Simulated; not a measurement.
# Collinear magnetic orders of NdMnAsO, part 2 of 3

A self-consistent run ends on one state, which hangs on the start. Several orders of NdMnAsO are therefore started and their energies compared.

Plane-wave spin-polarised DFT; first run at PBE with U = 6 eV on Nd f; each input names its own settings.

So far, largest site moment (μB): step 2 (order 1, typed as ferro ++++) 3.75.

In doubt: a part-filled 4f shell, where there is one, can sit in one of many states, so energies may not be the lowest and differences between runs may mislead.

**3. Start 2: antiferro q=(0,1/2,1/2) +−+−+−+−**

Level of this step: PBE with U = 6 eV on Nd f; plane-wave spin-polarised DFT, collinear, default PAW files, self-consistent single point.

Wavevectors q are in fractions of the reciprocal vectors of the first cell as typed.

Now an order with opposed moments, at the same cutoff and smearing.

To compare like with like, the orbital state of the lowest run so far is carried over.

This order needs a doubled cell of 16 atoms.

The input, input.yaml:

```yaml
crystal:
  lattice:
    - [4.158591, 0.0, 0.0]
    - [0.0, 8.317182, 0.0]
    - [0.0, 4.158591, 9.159146]
  atoms:
    - { symbol: Nd, position: [0.0, 0.811912, 0.876176], spin: 3.0 }
    - { symbol: Nd, position: [0.0, 0.311912, 0.876176], spin: -3.0 }
    - { symbol: Nd, position: [0.5, 0.938088, 0.123824], spin: 3.0 }
    - { symbol: Nd, position: [0.5, 0.438088, 0.123824], spin: -3.0 }
    - { symbol: Mn, position: [0.5, 0.0, 0.5], spin: 3.5 }
    - { symbol: Mn, position: [0.5, 0.5, 0.5], spin: -3.5 }
    - { symbol: Mn, position: [0.0, 0.75, 0.5], spin: 3.5 }
    - { symbol: Mn, position: [0.0, 0.25, 0.5], spin: -3.5 }
    - { symbol: As, position: [0.0, 0.090706, 0.318588] }
    - { symbol: As, position: [0.0, 0.590706, 0.318588] }
    - { symbol: As, position: [0.5, 0.659294, 0.681412] }
    - { symbol: As, position: [0.5, 0.159294, 0.681412] }
    - { symbol: O, position: [0.5, 0.25, 0.0] }
    - { symbol: O, position: [0.5, 0.75, 0.0] }
    - { symbol: O, position: [0.0, 0.0, 0.0] }
    - { symbol: O, position: [0.0, 0.5, 0.0] }
magnetization:
  spin_polarized: true
kpoints:
  mp_grid: { grid: [8, 5, 4] }
hamiltonian:
  xc: pbe
  hubbard:
    occupation_matrices:
      a0_more:
        matrix:
          - [0.2866, 0.0, 0.0, 0.0, 0.4363, 0.0, 0.0]
          - [0.0, 0.5613, 0.4224, 0.0, 0.0, -0.2142, -0.1188]
          - [0.0, 0.4224, 0.5613, 0.0, 0.0, 0.1188, 0.2142]
          - [0.0, 0.0, 0.0, 0.0276, 0.0, 0.0, 0.0]
          - [0.4363, 0.0, 0.0, 0.0, 0.7233, 0.0, 0.0]
          - [0.0, -0.2142, 0.1188, 0.0, 0.0, 0.4444, 0.4185]
          - [0.0, -0.1188, 0.2142, 0.0, 0.0, 0.4185, 0.4444]
      a0_less:
        matrix:
          - [0.0083, 0.0, 0.0, 0.0, -0.0004, 0.0, 0.0]
          - [0.0, 0.0067, -0.0003, 0.0, 0.0, -0.0019, 0.0001]
          - [0.0, -0.0003, 0.0067, 0.0, 0.0, -0.0001, 0.0019]
          - [0.0, 0.0, 0.0, 0.018, 0.0, 0.0, 0.0]
          - [-0.0004, 0.0, 0.0, 0.0, 0.0094, 0.0, 0.0]
          - [0.0, -0.0019, -0.0001, 0.0, 0.0, 0.0115, -0.0006]
          - [0.0, 0.0001, 0.0019, 0.0, 0.0, -0.0006, 0.0115]
      a1_more:
        matrix:
          - [0.2866, 0.0, 0.0, 0.0, 0.4363, 0.0, 0.0]
          - [0.0, 0.5613, 0.4224, 0.0, 0.0, -0.2142, -0.1188]
          - [0.0, 0.4224, 0.5613, 0.0, 0.0, 0.1188, 0.2142]
          - [0.0, 0.0, 0.0, 0.0276, 0.0, 0.0, 0.0]
          - [0.4363, 0.0, 0.0, 0.0, 0.7233, 0.0, 0.0]
          - [0.0, -0.2142, 0.1188, 0.0, 0.0, 0.4444, 0.4185]
          - [0.0, -0.1188, 0.2142, 0.0, 0.0, 0.4185, 0.4444]
      a1_less:
        matrix:
          - [0.0083, 0.0, 0.0, 0.0, -0.0004, 0.0, 0.0]
          - [0.0, 0.0067, -0.0003, 0.0, 0.0, -0.0019, 0.0001]
          - [0.0, -0.0003, 0.0067, 0.0, 0.0, -0.0001, 0.0019]
          - [0.0, 0.0, 0.0, 0.018, 0.0, 0.0, 0.0]
          - [-0.0004, 0.0, 0.0, 0.0, 0.0094, 0.0, 0.0]
          - [0.0, -0.0019, -0.0001, 0.0, 0.0, 0.0115, -0.0006]
          - [0.0, 0.0001, 0.0019, 0.0, 0.0, -0.0006, 0.0115]
    sites:
      - { site: 0, l: f, u_eff: 6.0, starting_ns: [{ spin: up, occupation_matrix: a0_more }, { spin: down, occupation_matrix: a0_less }] }
      - { site: 1, l: f, u_eff: 6.0, starting_ns: [{ spin: up, occupation_matrix: a0_less }, { spin: down, occupation_matrix: a0_more }] }
      - { site: 2, l: f, u_eff: 6.0, starting_ns: [{ spin: up, occupation_matrix: a1_more }, { spin: down, occupation_matrix: a1_less }] }
      - { site: 3, l: f, u_eff: 6.0, starting_ns: [{ spin: up, occupation_matrix: a1_less }, { spin: down, occupation_matrix: a1_more }] }
scf:
  occupations: { method: fermi_dirac, width: 0.1 }
  lower_state_search: "off"
checkpoint:
  write: ground.run
  compress: false
  write_wavefunctions: false
  write_every: 100000
```

On the command line:

```bash
dft run input.yaml --threads 4 --pin off --max-ram 8192MiB --backend cpu --events-out ev --progress --plain --runs-dir out
```

Numbers of over 12 decimals in the logs are rounded to 6 here.

Log:

```text
Warning: crystal.symmetry: narrowed to the stabiliser of the occupation matrices — unitary ops 4 → 2, anti-unitary 4 → 2; lowered by the specified shells (site 0, l: f), (site 1, l: f), (site 2, l: f), (site 3, l: f); largest admitted image defect 2.2e-16, smallest excluded 8.7e-1 — at a splitting's scale: the group the occupation matrices' own texture admits
[...]
Crystal: 16 atoms, lattice volume = 316.794 Å³
Basis set: ecut = 420 eV, 6139 PW (Γ)
Bands: 136, of which v1, the nominal top of the filled ones, is band 100 counted from 1 (99 counted from 0)
Symmetry: 2 space group operations
k-points: 82 of 160
[...]
Starting moments: Σ|m| = 26 μB on 8 of 16 sites
[...]
SCF iter   1: F=—  HF=-66700.185339 eV  |F-HF|=—  |Δ(HF+E_count)|=         —  Δρ=2.72e-1 (↑2.72e-1 ↓2.72e-1)  dr2=2.32e3  dr2_m=4.71e1  M=0.000 μB ∫|m|=14.122 μB  β_m=0.30  ethr=3.10e-3  ⟨swp⟩=7.4  Hψ=47691  notcnv=0  defer=108
[...]
SCF iter  13: F=—  HF=-66627.221160 eV  |F-HF|=—  |Δ(HF+E_count)|=   6.53e-2  Δρ=1.42e-3 (↑1.42e-3 ↓1.42e-3)  dr2=1.38e-2  dr2_m=4.68e-3  M=0.000 μB ∫|m|=28.598 μB  β_m=0.30  ethr=1.53e-5  ⟨swp⟩=2.1  Hψ=12120  notcnv=0  defer=473
[...]
spin-set hold released at iteration 13 (site moments contracting): the magnetisation degrees of freedom join the quasi-Newton model from the next iteration; the mixer history was flushed
SCF iter  14: F=—  HF=-66627.278019 eV  |F-HF|=—  |Δ(HF+E_count)|=   5.69e-2  Δρ=1.87e-3 (↑1.87e-3 ↓1.87e-3)  dr2=1.01e-2  dr2_m=9.40e-3  M=0.000 μB ∫|m|=28.670 μB  β_m=0.55  ethr=6.92e-6  ⟨swp⟩=2.0  Hψ=17413  notcnv=0  defer=473
[...]
SCF iter  38: F=-66627.346621 eV  HF=-66627.346621 eV  |F-HF|=9.70e-8  |Δ(HF+E_count)|=   2.86e-6  Δρ=1.03e-6 (↑1.03e-6 ↓1.03e-6)  dr2=1.05e-9  dr2_m=1.47e-9  M=0.000 μB ∫|m|=28.939 μB  ethr=1.00e-12  ⟨swp⟩=6.9  Hψ=33319  notcnv=0
SCF 1 converged in 38 iterations: F = -66627.346621 eV  dr2 = 1.05e-9
[...]
SCF converged after 38 iterations
Magnetization: 0.0000 μB (100.0000 up, 100.0000 down)
Absolute magnetization: 28.9519 μB (∫|ρ↑−ρ↓|, with the PAW one-centre terms)
[...]
Per-site moments (μB) at R_I (Å): [(2.883336, 0.976998), (-2.883336, 0.976998), (2.883336, 0.976998), (-2.883336, 0.976998), (3.773396, 1.097925), (-3.773396, 1.097925), (3.773396, 1.097925), (-3.773396, 1.097925), (0.00388345, 1.097925), (-0.00388345, 1.097925), (0.00388345, 1.097925), (-0.00388345, 1.097925), (0.013821, 0.976998), (-0.013821, 0.976998), (-0.013821, 0.976998), (0.013821, 0.976998)]
Free energy (F): -66627.346621 eV
[...]
Internal energy: -66627.199926 eV  (E = F + TS)
E sigma→0 (E₀):  -66627.273274 eV
Entropy (-TS):   -0.146694 eV (-9.168 meV/atom)
Fermi energy:    11.391829 eV
[...]
--- Specified on-site occupations, and those of the state reported ---
  electrons in the specified blocks: 12.4840 specified, 12.4739 found
  site 0 (l=f) ↑: largest change of an orbital's occupation 0.0104; electrons 3.0489 specified, 3.0418 found; spectral distance 0.0040
[...]
site 1 (l=f) ↓: largest change of an orbital's occupation 0.0104; electrons 3.0489 specified, 3.0418 found; spectral distance 0.0040
[...]
Occupation matrices written to <dir>
```

Elapsed: 5.1 min, on 4 threads of Arm Neoverse V1, shared host; peak memory 5.3 GiB; 20 min of CPU time.

Site moment by atom:

```
atom  site moment (μB)
 Nd1              2.88
 Nd2             -2.88
 Nd3              2.88
 Nd4             -2.88
 Mn5              3.77
 Mn6             -3.77
 Mn7              3.77
 Mn8             -3.77
 As9              0.00
As10              0.00
As11              0.00
As12              0.00
 O13              0.01
 O14             -0.01
 O15             -0.01
 O16              0.01
```

The run ends antiferromagnetic, with moments up to 3.77 μB, 59.2 meV an atom below the first run in free energy.

**4. Run 3 (antiferro q=(1/2,1/2,0) +−+−+−+−)**

To compare like with like, the orbital state of the lowest run so far is carried over.

This order needs a doubled cell of 16 atoms.

This run holds the same structure in another cell (a 4.159 → 8.317 Å, b 8.317 → 5.881 Å, c 10.059 → 9.159 Å, α 65.6 → 90.0°, γ 90.0 → 45.0°).

The input, input.yaml:

```yaml
crystal:
  lattice:
    - [8.317182, 0.0, 0.0]
    - [4.158591, 4.158591, 0.0]
    - [0.0, 0.0, 9.159146]
  atoms:
    - { symbol: Nd, position: [0.75, 0.5, 0.876176], spin: 3.0 }
    - { symbol: Nd, position: [0.25, 0.5, 0.876176], spin: -3.0 }
    - { symbol: Nd, position: [0.25, 0.0, 0.123824], spin: 3.0 }
    - { symbol: Nd, position: [0.75, 0.0, 0.123824], spin: -3.0 }
    - { symbol: Mn, position: [0.0, 0.5, 0.5], spin: 3.5 }
    - { symbol: Mn, position: [0.5, 0.5, 0.5], spin: -3.5 }
    - { symbol: Mn, position: [0.0, 0.0, 0.5], spin: 3.5 }
    - { symbol: Mn, position: [0.5, 0.0, 0.5], spin: -3.5 }
    - { symbol: As, position: [0.75, 0.5, 0.318588] }
    - { symbol: As, position: [0.25, 0.5, 0.318588] }
    - { symbol: As, position: [0.25, 0.0, 0.681412] }
    - { symbol: As, position: [0.75, 0.0, 0.681412] }
    - { symbol: O, position: [0.0, 0.5, 0.0] }
    - { symbol: O, position: [0.5, 0.5, 0.0] }
    - { symbol: O, position: [0.0, 0.0, 0.0] }
    - { symbol: O, position: [0.5, 0.0, 0.0] }
magnetization:
  spin_polarized: true
kpoints:
  mp_grid: { grid: [4, 8, 4] }
hamiltonian:
  xc: pbe
  hubbard:
    occupation_matrices:
      a0_more:
        matrix:
          - [0.2887, 0.0005, 0.0022, -0.0006, 0.4394, -0.0012, -0.0013]
          - [0.0005, 0.559, 0.4234, -0.003, -0.0032, -0.2123, -0.1209]
          - [0.0022, 0.4234, 0.5628, -0.0013, 0.0017, 0.1193, 0.2122]
          - [-0.0006, -0.003, -0.0013, 0.0245, -0.0022, 0.0019, 0.0011]
          - [0.4394, -0.0032, 0.0017, -0.0022, 0.7186, 0.0006, -0.0013]
          - [-0.0012, -0.2123, 0.1193, 0.0019, 0.0006, 0.443, 0.4195]
          - [-0.0013, -0.1209, 0.2122, 0.0011, -0.0013, 0.4195, 0.4452]
      a0_less:
        matrix:
          - [0.0096, 0.0, 0.0003, -0.0005, -0.0006, 0.0, -0.0004]
          - [0.0, 0.007, -0.0003, 0.0001, 0.0001, -0.0019, 0.0002]
          - [0.0003, -0.0003, 0.007, -0.0002, 0.0, -0.0001, 0.0018]
          - [-0.0005, 0.0001, -0.0002, 0.0195, 0.0, 0.0, 0.0003]
          - [-0.0006, 0.0001, 0.0, 0.0, 0.0099, 0.0, 0.0]
          - [0.0, -0.0019, -0.0001, 0.0, 0.0, 0.0118, -0.0006]
          - [-0.0004, 0.0002, 0.0018, 0.0003, 0.0, -0.0006, 0.0119]
      a1_more:
        matrix:
          - [0.2887, 0.0005, 0.0022, -0.0006, 0.4394, -0.0012, -0.0013]
          - [0.0005, 0.559, 0.4234, -0.003, -0.0032, -0.2123, -0.1209]
          - [0.0022, 0.4234, 0.5628, -0.0013, 0.0017, 0.1193, 0.2122]
          - [-0.0006, -0.003, -0.0013, 0.0245, -0.0022, 0.0019, 0.0011]
          - [0.4394, -0.0032, 0.0017, -0.0022, 0.7186, 0.0006, -0.0013]
          - [-0.0012, -0.2123, 0.1193, 0.0019, 0.0006, 0.443, 0.4195]
          - [-0.0013, -0.1209, 0.2122, 0.0011, -0.0013, 0.4195, 0.4452]
      a1_less:
        matrix:
          - [0.0096, 0.0, 0.0003, -0.0005, -0.0006, 0.0, -0.0004]
          - [0.0, 0.007, -0.0003, 0.0001, 0.0001, -0.0019, 0.0002]
          - [0.0003, -0.0003, 0.007, -0.0002, 0.0, -0.0001, 0.0018]
          - [-0.0005, 0.0001, -0.0002, 0.0195, 0.0, 0.0, 0.0003]
          - [-0.0006, 0.0001, 0.0, 0.0, 0.0099, 0.0, 0.0]
          - [0.0, -0.0019, -0.0001, 0.0, 0.0, 0.0118, -0.0006]
          - [-0.0004, 0.0002, 0.0018, 0.0003, 0.0, -0.0006, 0.0119]
    sites:
      - { site: 0, l: f, u_eff: 6.0, starting_ns: [{ spin: up, occupation_matrix: a0_more }, { spin: down, occupation_matrix: a0_less }] }
      - { site: 1, l: f, u_eff: 6.0, starting_ns: [{ spin: up, occupation_matrix: a0_less }, { spin: down, occupation_matrix: a0_more }] }
      - { site: 2, l: f, u_eff: 6.0, starting_ns: [{ spin: up, occupation_matrix: a1_more }, { spin: down, occupation_matrix: a1_less }] }
      - { site: 3, l: f, u_eff: 6.0, starting_ns: [{ spin: up, occupation_matrix: a1_less }, { spin: down, occupation_matrix: a1_more }] }
scf:
  occupations: { method: fermi_dirac, width: 0.1 }
  lower_state_search: "off"
checkpoint:
  write: ground.run
  compress: false
  write_wavefunctions: false
  write_every: 100000
```

Log:

```text
[...]
SCF iter  46: F=—  HF=-66627.538539 eV  |F-HF|=—  |Δ(HF+E_count)|=   1.64e-4  Δρ=3.58e-6 (↑3.58e-6 ↓3.58e-6)  dr2=3.10e-8  dr2_m=1.66e-8  M=0.000 μB ∫|m|=28.911 μB  β_m=0.79  ethr=3.46e-12  ⟨swp⟩=8.9  Hψ=37040  notcnv=0
SCF iter  47: F=—  HF=-66627.538821 eV  |F-HF|=—  |Δ(HF+E_count)|=   2.83e-4  Δρ=1.54e-5 (↑1.54e-5 ↓1.54e-5)  dr2=2.82e-7  dr2_m=3.40e-7  M=0.000 μB ∫|m|=28.911 μB  β_m=0.98  ethr=3.46e-12  ⟨swp⟩=9.7  Hψ=45664  notcnv=0  recentre
Error: SIGTERM received: cancelled by the caller after 47 completed SCF iterations
```

It took 5.6 min on 4 threads; peak memory 4.6 GiB.

Residual by cycle:

cycle, log10 residual and a bar from the least value:
```
        1        3.4 ##############################
        5        1.1 ########################
        9       -0.5 ####################
       14       -2.2 ###############
       18       -5.5 #######
       22       -5.6 #######
       26       -7.4 ##
       30       -8.1 
       34       -8.2 
       39       -6.6 ####
       43       -7.9 #
       47       -6.5 ####
```

The run was cut off at its time limit.

After 47 cycles the residual stands at 2.8e-7.

The program's message: “Error: SIGTERM received: cancelled by the caller after 47 completed SCF iterations”

**5. Run 4 (antiferro q=(0,0,1/2) +−+−+−+−)**

The shells start from the occupation matrices of the lowest run so far, in the hope that the orders share one orbital state.

This order needs a doubled cell of 16 atoms.

This run holds the same structure in another cell (b 8.317 → 4.159 Å, c 10.059 → 18.318 Å, α 65.6 → 90.0°).

input.yaml, the sections that differ from step 4:

```yaml
crystal:
  lattice:
    - [4.158591, 0.0, 0.0]
    - [0.0, 4.158591, 0.0]
    - [0.0, 0.0, 18.318292]
  atoms:
    - { symbol: Nd, position: [0.0, 0.5, 0.438088], spin: 3.0 }
    - { symbol: Nd, position: [0.0, 0.5, 0.938088], spin: -3.0 }
    - { symbol: Nd, position: [0.5, 0.0, 0.061912], spin: 3.0 }
    - { symbol: Nd, position: [0.5, 0.0, 0.561912], spin: -3.0 }
    - { symbol: Mn, position: [0.5, 0.5, 0.25], spin: 3.5 }
    - { symbol: Mn, position: [0.5, 0.5, 0.75], spin: -3.5 }
    - { symbol: Mn, position: [0.0, 0.0, 0.25], spin: 3.5 }
    - { symbol: Mn, position: [0.0, 0.0, 0.75], spin: -3.5 }
    - { symbol: As, position: [0.0, 0.5, 0.159294] }
    - { symbol: As, position: [0.0, 0.5, 0.659294] }
    - { symbol: As, position: [0.5, 0.0, 0.340706] }
    - { symbol: As, position: [0.5, 0.0, 0.840706] }
    - { symbol: O, position: [0.5, 0.5, 0.0] }
    - { symbol: O, position: [0.5, 0.5, 0.5] }
    - { symbol: O, position: [0.0, 0.0, 0.0] }
    - { symbol: O, position: [0.0, 0.0, 0.5] }
kpoints:
  mp_grid: { grid: [8, 8, 2] }
# magnetization, hamiltonian, scf, checkpoint: as in step 4
```

Log:

```text
[...]
SCF iter  28: F=—  HF=-66626.382674 eV  |F-HF|=—  |Δ(HF+E_count)|=   1.72e-6  Δρ=2.41e-5 (↑2.15e-5 ↓2.41e-5)  dr2=2.65e-5  dr2_m=1.35e-7  M=0.001 μB ∫|m|=28.997 μB  β_m=0.83  ethr=7.72e-10  ⟨swp⟩=2.1  Hψ=30933  notcnv=0  defer=674  recentre
SCF iter  29: F=—  HF=-66626.382677 eV  |F-HF|=—  |Δ(HF+E_count)|=   2.41e-6  Δρ=1.24e-5 (↑1.24e-5 ↓1.21e-5)  dr2=7.63e-6  dr2_m=3.62e-8  M=-0.000 μB ∫|m|=28.998 μB  β_m=0.84  ethr=7.72e-10  ⟨swp⟩=2.1  Hψ=30921  notcnv=0  defer=674
Error: SIGTERM received: cancelled by the caller after 29 completed SCF iterations
```

Wall time 5.4 min (4 threads); peak memory 4.9 GiB.

Residual by cycle:

cycle, log10 residual and a bar from the least value:
```
        1        3.4 ##############################
        4        1.5 ########################
        6        0.9 ######################
        9        0.0 ###################
       11       -0.7 #################
       14       -1.4 ###############
       16       -1.6 ##############
       19       -0.4 ##################
       21       -2.3 ############
       24       -4.1 #####
       26       -5.8 
       29       -5.1 ##
```

The run was cut off at its time limit.

After 29 cycles the residual stands at 7.6e-6.

The program's message: “Error: SIGTERM received: cancelled by the caller after 29 completed SCF iterations”

(Part 2 of 3 ends here.)

[Logs and program files are shortened in this print: banners, set-up blocks, solver, clock and traceback lines can be left out without a mark of their own.]

[Logs are printed without paths, hosts, clocks, repeated set-up lines and the standing remarks that a program may print on its own settings, such as how far it seeks lower states.]

[Hosts, paths, dates, database ids (printed as entryN), source tags and the programs' standing remarks are cut or masked in the printed files.]

[Where a cell is said to come from a database of computed structures, the database is the Materials Project.]
